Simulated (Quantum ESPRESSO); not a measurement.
# Monolayer ZrBr: surface electronic structure, part 2 of 10

Wanted: the bands by layer, the work function or ionisation potential, and valence spectra of monolayer ZrBr.

Quantum ESPRESSO 7.5; DFT, PBEsol, plane waves, ultrasoft GBRV pseudopotentials, scalar-relativistic (the session's first sound run).

So far. Step 2 (The crystal that the slab is cut from): The run ends at a pressure of -2.62 GPa, with forces up to 0.28 eV/Å.

## 3. Relaxing the atoms

System of this step: ZrBr. The cell holds 4 atoms: 2 Br and 2 Zr. Its edges and angles: a = 3.531 Å, b = 3.531 Å, c = 21.101 Å, α = 90.0°, β = 90.0°, γ = 60.2°. It derives from ZrBr. How the cell was made: sheets cut from a layered crystal; 1 sheet. Regions: L1, 1 atom (1 Br); L2, 1 atom (1 Zr); L3, 1 atom (1 Zr); rest, 1 atom (1 Br). Vacuum lies along c.

The cut or typed positions aren't at rest, and spectra shift with geometry, so the relaxation comes first. A dispersion term is on.

The input, relax.in:

```
&control
  calculation = 'relax'
  prefix = 'pes'
  outdir = './tmp'
  pseudo_dir = './pp'
  tprnfor = .true.
  nstep = 45
  forc_conv_thr = 0.00117
/
&system
  ibrav = 0
  nat = 4
  ntyp = 2
  ecutwfc = 40.0
  ecutrho = 200.0
  occupations = 'smearing'
  nbnd = 27
  smearing = 'fd'
  degauss = 0.00367
  vdw_corr = 'dft-d3'
  dftd3_version = 4
/
&electrons
  conv_thr = 4e-09
  mixing_beta = 0.3
  electron_maxstep = 120
  mixing_mode = 'local-TF'
/
&ions
/
ATOMIC_SPECIES
Br 79.9040 br_pbesol_v1.4.uspp.F.UPF
Zr 91.2240 zr_pbesol_v1.uspp.F.UPF
CELL_PARAMETERS angstrom
 3.531209002 -0.000000000 0.000000000
 1.753472493 3.065089106 0.000000000
 0.000000000 0.000000000 21.101229978
ATOMIC_POSITIONS crystal
Br 0.780086543 0.780086543 0.644570482
Zr 0.445987280 0.445987280 0.555279488
Zr 0.111575186 0.111575186 0.444720512
Br 0.777475923 0.777475923 0.355429518
K_POINTS automatic
10 10 1 0 0 0
```

Started as:

```console
> OMP_NUM_THREADS=1 mpirun -n 8 pw.x -nk 8 -in relax.in > relax.out
```

What it wrote:

```text
[banner, memory and clock lines left out]
Program PWSCF v.7.5 starts

          URL

     G-vector sticks info

     bravais-lattice index     =            0
     lattice parameter (alat)  =       6.6730  a.u.
     unit-cell volume          =    1541.2422 (a.u.)^3
     number of atoms/cell      =            4
     number of atomic types    =            2
     number of electrons       =        38.00
     number of Kohn-Sham states=           27
     kinetic-energy cutoff     =      40.0000  Ry
     charge density cutoff     =     200.0000  Ry
     scf convergence threshold =      4.0E-09
     mixing beta               =       0.3000
     number of iterations used =            8  local-TF  mixing
     energy convergence thresh.=      1.0E-04
     force convergence thresh. =      1.2E-03
     Exchange-correlation= SLA  PW   PSX  PSC
                           (   1   4  10   8   0   0   0)
     nstep                     =           45

     celldm(1)=   6.673018  celldm(2)=   0.000000  celldm(3)=   0.000000
     celldm(4)=   0.000000  celldm(5)=   0.000000  celldm(6)=   0.000000

     crystal axes: (cart. coord. in units of alat)
               a(1) = (   1.000000  -0.000000   0.000000 )
               a(2) = (   0.496564   0.868000   0.000000 )
               a(3) = (   0.000000   0.000000   5.975639 )

     reciprocal axes: (cart. coord. in units 2 pi/alat)
               b(1) = (  1.000000 -0.572079  0.000000 )
               b(2) = (  0.000000  1.152074 -0.000000 )
               b(3) = ( -0.000000  0.000000  0.167346 )

     PseudoPot. # 1 for Br read from file:
     ./pp/br_pbesol_v1.4.uspp.F.UPF
     Pseudo is Ultrasoft + core correction, Zval =  7.0
     Generated by new atomic code, or converted to UPF format
     Using radial grid of  879 points,  6 beta functions with:
                l(1) =   0
                l(2) =   0
                l(3) =   1
                l(4) =   1
                l(5) =   2
                l(6) =   2
     Q(r) pseudized with  8 coefficients,  rinner =    1.200   1.200   1.200
                                                       1.200   1.200

     PseudoPot. # 2 for Zr read from file:
     ./pp/zr_pbesol_v1.uspp.F.UPF
     Pseudo is Ultrasoft + core correction, Zval = 12.0
     Generated by new atomic code, or converted to UPF format
     Using radial grid of  887 points,  6 beta functions with:
                l(1) =   0
                l(2) =   0
                l(3) =   1
                l(4) =   1
                l(5) =   2
                l(6) =   2
     Q(r) pseudized with  6 coefficients,  rinner =    1.200   1.200   1.200
                                                       1.200   1.200

     atomic species   valence    mass     pseudopotential
     Br                7.00    79.90400     Br( 1.00)
     Zr               12.00    91.22400     Zr( 1.00)

     No symmetry found

   Cartesian axes

     site n.     atom                  positions (alat units)
         1        Br     tau(   1) = (   1.1674497   0.6771151   3.8517205  )
         2        Zr     tau(   2) = (   0.6674487   0.3871169   3.3181497  )
         3        Zr     tau(   3) = (   0.1669794   0.0968473   2.6574892  )
         4        Br     tau(   4) = (   1.1635427   0.6748490   2.1239185  )

     DFT-D3 Dispersion Correction (3-body terms):
       Reference C6 values for interpolation:

         atom   Coordination number   C6
         Br         0.000           334.26
         Br         0.997           338.48
         Zr         0.000          3645.44
         Zr         1.935          1137.36
         Zr         3.911           917.38

       Values used:

         atom   Coordination number  R0_AB[au]  C6      C8
         Br         3.592            3.181    338.47  21401.43
         Zr        10.126            3.836    917.38 152111.45
         Zr        10.126            3.836    917.38 152111.45
         Br         3.592            3.181    338.47  21401.43

         Molecular C6 ( Ry / a.u.^6 ) =      9413.56

     number of k points=    52  Fermi-Dirac smearing, width (Ry)=  0.0037
                       cart. coord. in units 2pi/alat
        k(    1) = (   0.0000000   0.0000000   0.0000000), wk =   0.0200000
        k(    2) = (   0.0000000   0.1152074   0.0000000), wk =   0.0400000
        k(    3) = (   0.0000000   0.2304148   0.0000000), wk =   0.0400000
        k(    4) = (   0.0000000   0.3456222   0.0000000), wk =   0.0400000
        k(    5) = (   0.0000000   0.4608295   0.0000000), wk =   0.0400000
        k(    6) = (   0.0000000  -0.5760369   0.0000000), wk =   0.0200000
        k(    7) = (   0.1000000  -0.0572079   0.0000000), wk =   0.0400000
        k(    8) = (   0.1000000   0.0579995   0.0000000), wk =   0.0400000
        k(    9) = (   0.1000000   0.1732069   0.0000000), wk =   0.0400000
        k(   10) = (   0.1000000   0.2884143   0.0000000), wk =   0.0400000
        k(   11) = (   0.1000000   0.4036217   0.0000000), wk =   0.0400000
        k(   12) = (   0.1000000  -0.6332448   0.0000000), wk =   0.0400000
        k(   13) = (   0.1000000  -0.5180374   0.0000000), wk =   0.0400000
        k(   14) = (   0.1000000  -0.4028300   0.0000000), wk =   0.0400000
        k(   15) = (   0.1000000  -0.2876226   0.0000000), wk =   0.0400000
        k(   16) = (   0.1000000  -0.1724153   0.0000000), wk =   0.0400000
[...]
k(   45) = (   0.4000000  -0.4592463   0.0000000), wk =   0.0400000
        k(   46) = (   0.4000000  -0.3440389   0.0000000), wk =   0.0400000
        k(   47) = (  -0.5000000   0.2860394   0.0000000), wk =   0.0200000
        k(   48) = (  -0.5000000   0.4012468   0.0000000), wk =   0.0400000
        k(   49) = (  -0.5000000   0.5164542   0.0000000), wk =   0.0400000
        k(   50) = (  -0.5000000   0.6316616   0.0000000), wk =   0.0400000
        k(   51) = (  -0.5000000   0.7468689   0.0000000), wk =   0.0400000
        k(   52) = (  -0.5000000  -0.2899975   0.0000000), wk =   0.0200000

     Dense  grid:    73305 G-vectors     FFT dimensions: (  32,  32, 180)

     Smooth grid:    52843 G-vectors     FFT dimensions: (  27,  27, 162)

     Initial potential from superposition of free atoms

     starting charge      37.9960, renormalised to      38.0000

     negative rho (up, down):  1.244E-01 0.000E+00
     Starting wfcs are   34 randomized atomic wfcs

     per-process dynamical memory:    78.5 Mb

     Self-consistent Calculation

     iteration #  1     ecut=    40.00 Ry     beta= 0.30
     Davidson diagonalization with overlap
     ethr =  1.00E-02,  avg # of iterations =  2.0

[...]
new conv_thr            =       0.0000000001 Ry

ATOMIC_POSITIONS (crystal)
Br               0.7800284373        0.7800286048        0.6433205840
Zr               0.4459846453        0.4459845642        0.5552950897
Zr               0.1115791413        0.1115791517        0.4447048835
Br               0.7775327082        0.7775326113        0.3566794428

     XML data file
     NEW-OLD atomic charge density approx. for the potential

[...]
per-process dynamical memory:    98.2 Mb

     Self-consistent Calculation

[...]
End of self-consistent calculation

[...]
k =-0.5000 0.2860 0.0000 (  6598 PWs)   bands (ev):

[...]
k =-0.5000 0.4012 0.0000 (  6590 PWs)   bands (ev):

[...]
k =-0.5000 0.5165 0.0000 (  6577 PWs)   bands (ev):

[...]
k =-0.5000 0.6317 0.0000 (  6574 PWs)   bands (ev):

[...]
k =-0.5000 0.7469 0.0000 (  6589 PWs)   bands (ev):

[...]
k =-0.5000-0.2900 0.0000 (  6614 PWs)   bands (ev):

[...]
the Fermi energy is     2.4958 ev

!    total energy              =    -279.67286401 Ry
[...]
smearing contrib. (-TS)   =      -0.00041962 Ry
     internal energy E=F+TS    =    -279.67244439 Ry

     The total energy is F=E-TS. E is the sum of the following terms:
     one-electron contribution =   -1370.19031040 Ry
     hartree contribution      =     687.91208631 Ry
     xc contribution           =     -74.66734322 Ry
     ewald contribution        =     477.35522841 Ry
     DFT-D3 Dispersion         =      -0.08210549 Ry

     convergence has been achieved in  13 iterations

[...]
Forces acting on atoms (cartesian axes, Ry/au):

     atom    1 type  1   force =    -0.00009786   -0.00005682   -0.00609188
     atom    2 type  2   force =    -0.00003432   -0.00001970   -0.00392748
     atom    3 type  2   force =     0.00003562    0.00002059    0.00392780
     atom    4 type  1   force =     0.00009656    0.00005593    0.00609156

     Total force =     0.010252     Total SCF correction =     0.000039
     Energy error            =      3.4E-04 Ry
     Gradient error          =      6.1E-03 Ry/Bohr

     number of scf cycles    =   4
     number of bfgs steps    =   3

     energy             old  =    -279.6725195218 Ry
     energy             new  =    -279.6728640086 Ry

     CASE: energy            _new < energy            _old

     new trust radius        =       0.0329004354 bohr
     new conv_thr            =       0.0000000001 Ry

ATOMIC_POSITIONS (crystal)
Br               0.7799849282        0.7799850968        0.6424956022
Zr               0.4459767239        0.4459767102        0.5551126092
Zr               0.1115878382        0.1115877979        0.4448874142
Br               0.7775754416        0.7775753271        0.3575043745

     XML data file
     NEW-OLD atomic charge density approx. for the potential

[...]
per-process dynamical memory:    98.2 Mb

     Self-consistent Calculation

[...]
total energy              =    -279.67320331 Ry
     estimated scf accuracy    <       0.00000170 Ry

     iteration #  6     ecut=    40.00 Ry     beta= 0.30
     Davidson diagonalization with overlap
     ethr =  4.47E-09,  avg # of iterations =  2.4

     negative rho (up, down):  1.271E-01 0.000E+00

     total energy              =    -279.67320354 Ry
     estimated scf accuracy    <       0.00000031 Ry

     iteration #  7     ecut=    40.00 Ry     beta= 0.30
     Davidson diagonalization with overlap
     ethr =  8.11E-10,  avg # of iterations =  4.6

     negative rho (up, down):  1.271E-01 0.000E+00

     total energy              =    -279.67320366 Ry
     estimated scf accuracy    <       0.00000010 Ry

     iteration #  8     ecut=    40.00 Ry     beta= 0.30
     Davidson diagonalization with overlap
     ethr =  2.58E-10,  avg # of iterations =  3.1

     negative rho (up, down):  1.271E-01 0.000E+00

     total energy              =    -279.67320361 Ry
     estimated scf accuracy    <       0.00000009 Ry

     iteration #  9     ecut=    40.00 Ry     beta= 0.30
     Davidson diagonalization with overlap
     ethr =  2.50E-10,  avg # of iterations =  2.2

     negative rho (up, down):  1.271E-01 0.000E+00

     total energy              =    -279.67320360 Ry
     estimated scf accuracy    <       0.00000005 Ry

     iteration # 10     ecut=    40.00 Ry     beta= 0.30
     Davidson diagonalization with overlap
     ethr =  1.21E-10,  avg # of iterations =  2.0

     negative rho (up, down):  1.271E-01 0.000E+00

     total energy              =    -279.67320359 Ry
     estimated scf accuracy    <          4.8E-09 Ry

     iteration # 11     ecut=    40.00 Ry     beta= 0.30
     Davidson diagonalization with overlap
     ethr =  1.27E-11,  avg # of iterations =  5.2

     negative rho (up, down):  1.272E-01 0.000E+00

     total energy              =    -279.67320358 Ry
     estimated scf accuracy    <          3.6E-09 Ry

     iteration # 12     ecut=    40.00 Ry     beta= 0.30
     Davidson diagonalization with overlap
     ethr =  9.52E-12,  avg # of iterations =  2.0

     negative rho (up, down):  1.272E-01 0.000E+00

     total energy              =    -279.67320358 Ry
     estimated scf accuracy    <          1.7E-10 Ry

     iteration # 13     ecut=    40.00 Ry     beta= 0.30
     Davidson diagonalization with overlap
     ethr =  4.44E-13,  avg # of iterations =  5.6

     negative rho (up, down):  1.272E-01 0.000E+00

     End of self-consistent calculation

[...]
k = 0.1000 0.4036 0.0000 (  6577 PWs)   bands (ev):

[...]
k = 0.2000 0.0008 0.0000 (  6607 PWs)   bands (ev):

[...]
k = 0.2000 0.1160 0.0000 (  6596 PWs)   bands (ev):

[...]
k = 0.2000 0.2312 0.0000 (  6572 PWs)   bands (ev):

[...]
k = 0.2000 0.3464 0.0000 (  6577 PWs)   bands (ev):

[...]
k = 0.2000-0.6905 0.0000 (  6577 PWs)   bands (ev):

[...]
k = 0.2000-0.5752 0.0000 (  6600 PWs)   bands (ev):

[...]
k = 0.2000-0.4600 0.0000 (  6581 PWs)   bands (ev):

[...]
5.8522   6.1210   7.0188

          k = 0.2000-0.3448 0.0000 (  6577 PWs)   bands (ev):

[...]
5.6908   5.7184   6.5494

          k = 0.2000-0.2296 0.0000 (  6595 PWs)   bands (ev):

[...]
5.0166   5.6583   6.1108

          k = 0.3000-0.1716 0.0000 (  6562 PWs)   bands (ev):

[...]
5.1441   6.0459   6.1145

          k = 0.3000-0.0564 0.0000 (  6572 PWs)   bands (ev):

[...]
5.0030   5.6541   6.1206

          k = 0.3000 0.0588 0.0000 (  6572 PWs)   bands (ev):

[...]
4.9985   5.6562   6.1198

          k = 0.3000 0.1740 0.0000 (  6554 PWs)   bands (ev):

   -46.9707 -46.9065 -25.2957 -25.1833 -24.9692 -24.9381 -24.8167 -24.7941
   -14.4505 -14.4404  -3.5718  -3.4581  -3.1362  -3.0240  -1.7575  -1.6698
     0.4986   0.9077   1.5737   2.8828   3.0852   4.0962   4.3398   4.3580
     5.1295   6.0436   6.1190

          k = 0.3000 0.2892 0.0000 (  6579 PWs)   bands (ev):

   -46.9593 -46.9081 -25.2855 -25.2216 -25.0335 -24.9197 -24.8330 -24.8136
   -14.3427 -14.3340  -3.8868  -3.7886  -2.9750  -2.9169  -2.0597  -2.0337
     0.5404   1.0112   1.4650   3.0115   3.2391   4.1145   4.4019   5.1830
     5.6545   5.9239   6.4350

          k = 0.3000-0.7477 0.0000 (  6574 PWs)   bands (ev):

   -46.9455 -46.9123 -25.2716 -25.2307 -25.1078 -24.9081 -24.8685 -24.8293
   -14.2305 -14.2279  -3.9722  -3.9368  -2.8243  -2.8109  -2.7104  -2.5934
     0.6420   1.2094   1.3910   3.3587   3.4748   4.1140   4.3
```

Wall time 11 min (8 MPI ranks of Arm Neoverse N1, shared host); 86 min of CPU time.

Relaxation path:

| step | energy less that of the first step (eV) | largest force (eV/Å) |
| --- | --- | --- |
| 1 | 0.0000 | 0.3418 |
| 2 | -0.0045 | 0.2854 |
| 3 | -0.0085 | 0.2306 |
| 4 | -0.0132 | 0.1567 |
| 5 | -0.0178 | 0.1368 |
| 6 | -0.0199 | 0.1188 |
| 7 | -0.0204 | 0.0717 |
| 8 | -0.0206 | 0.0058 |

The atoms that moved most (Å):

```csv
atom,dx,dy,dz,length
Br1,-0.001,-0.001,-0.063,0.063
Br4,0.001,0.001,0.063,0.063
Zr3,0.000,0.000,0.016,0.016
Zr2,0.000,0.000,-0.016,0.016
```

This step gave:

```
free energy  : -3805.1506 eV
Fermi energy : 2.505 eV
```

The relaxation ends 5.2 meV an atom lower, with a largest force of 0.0058 eV/Å.

(Part 2 of 10 ends here.)

[Logs are printed without paths, hosts, clocks, repeated set-up lines and the standing remarks that a program may print on its own settings, such as how far it seeks lower states.]

[Hosts, paths, dates, database ids (printed as entryN), source tags and the programs' standing remarks are cut or masked in the printed files.]

[Maps of the electrostatic potential energy from the unnamed code leave out the sawtooth potential of an applied field or a dipole correction, so their vacuum need not be flat; work functions include it.]
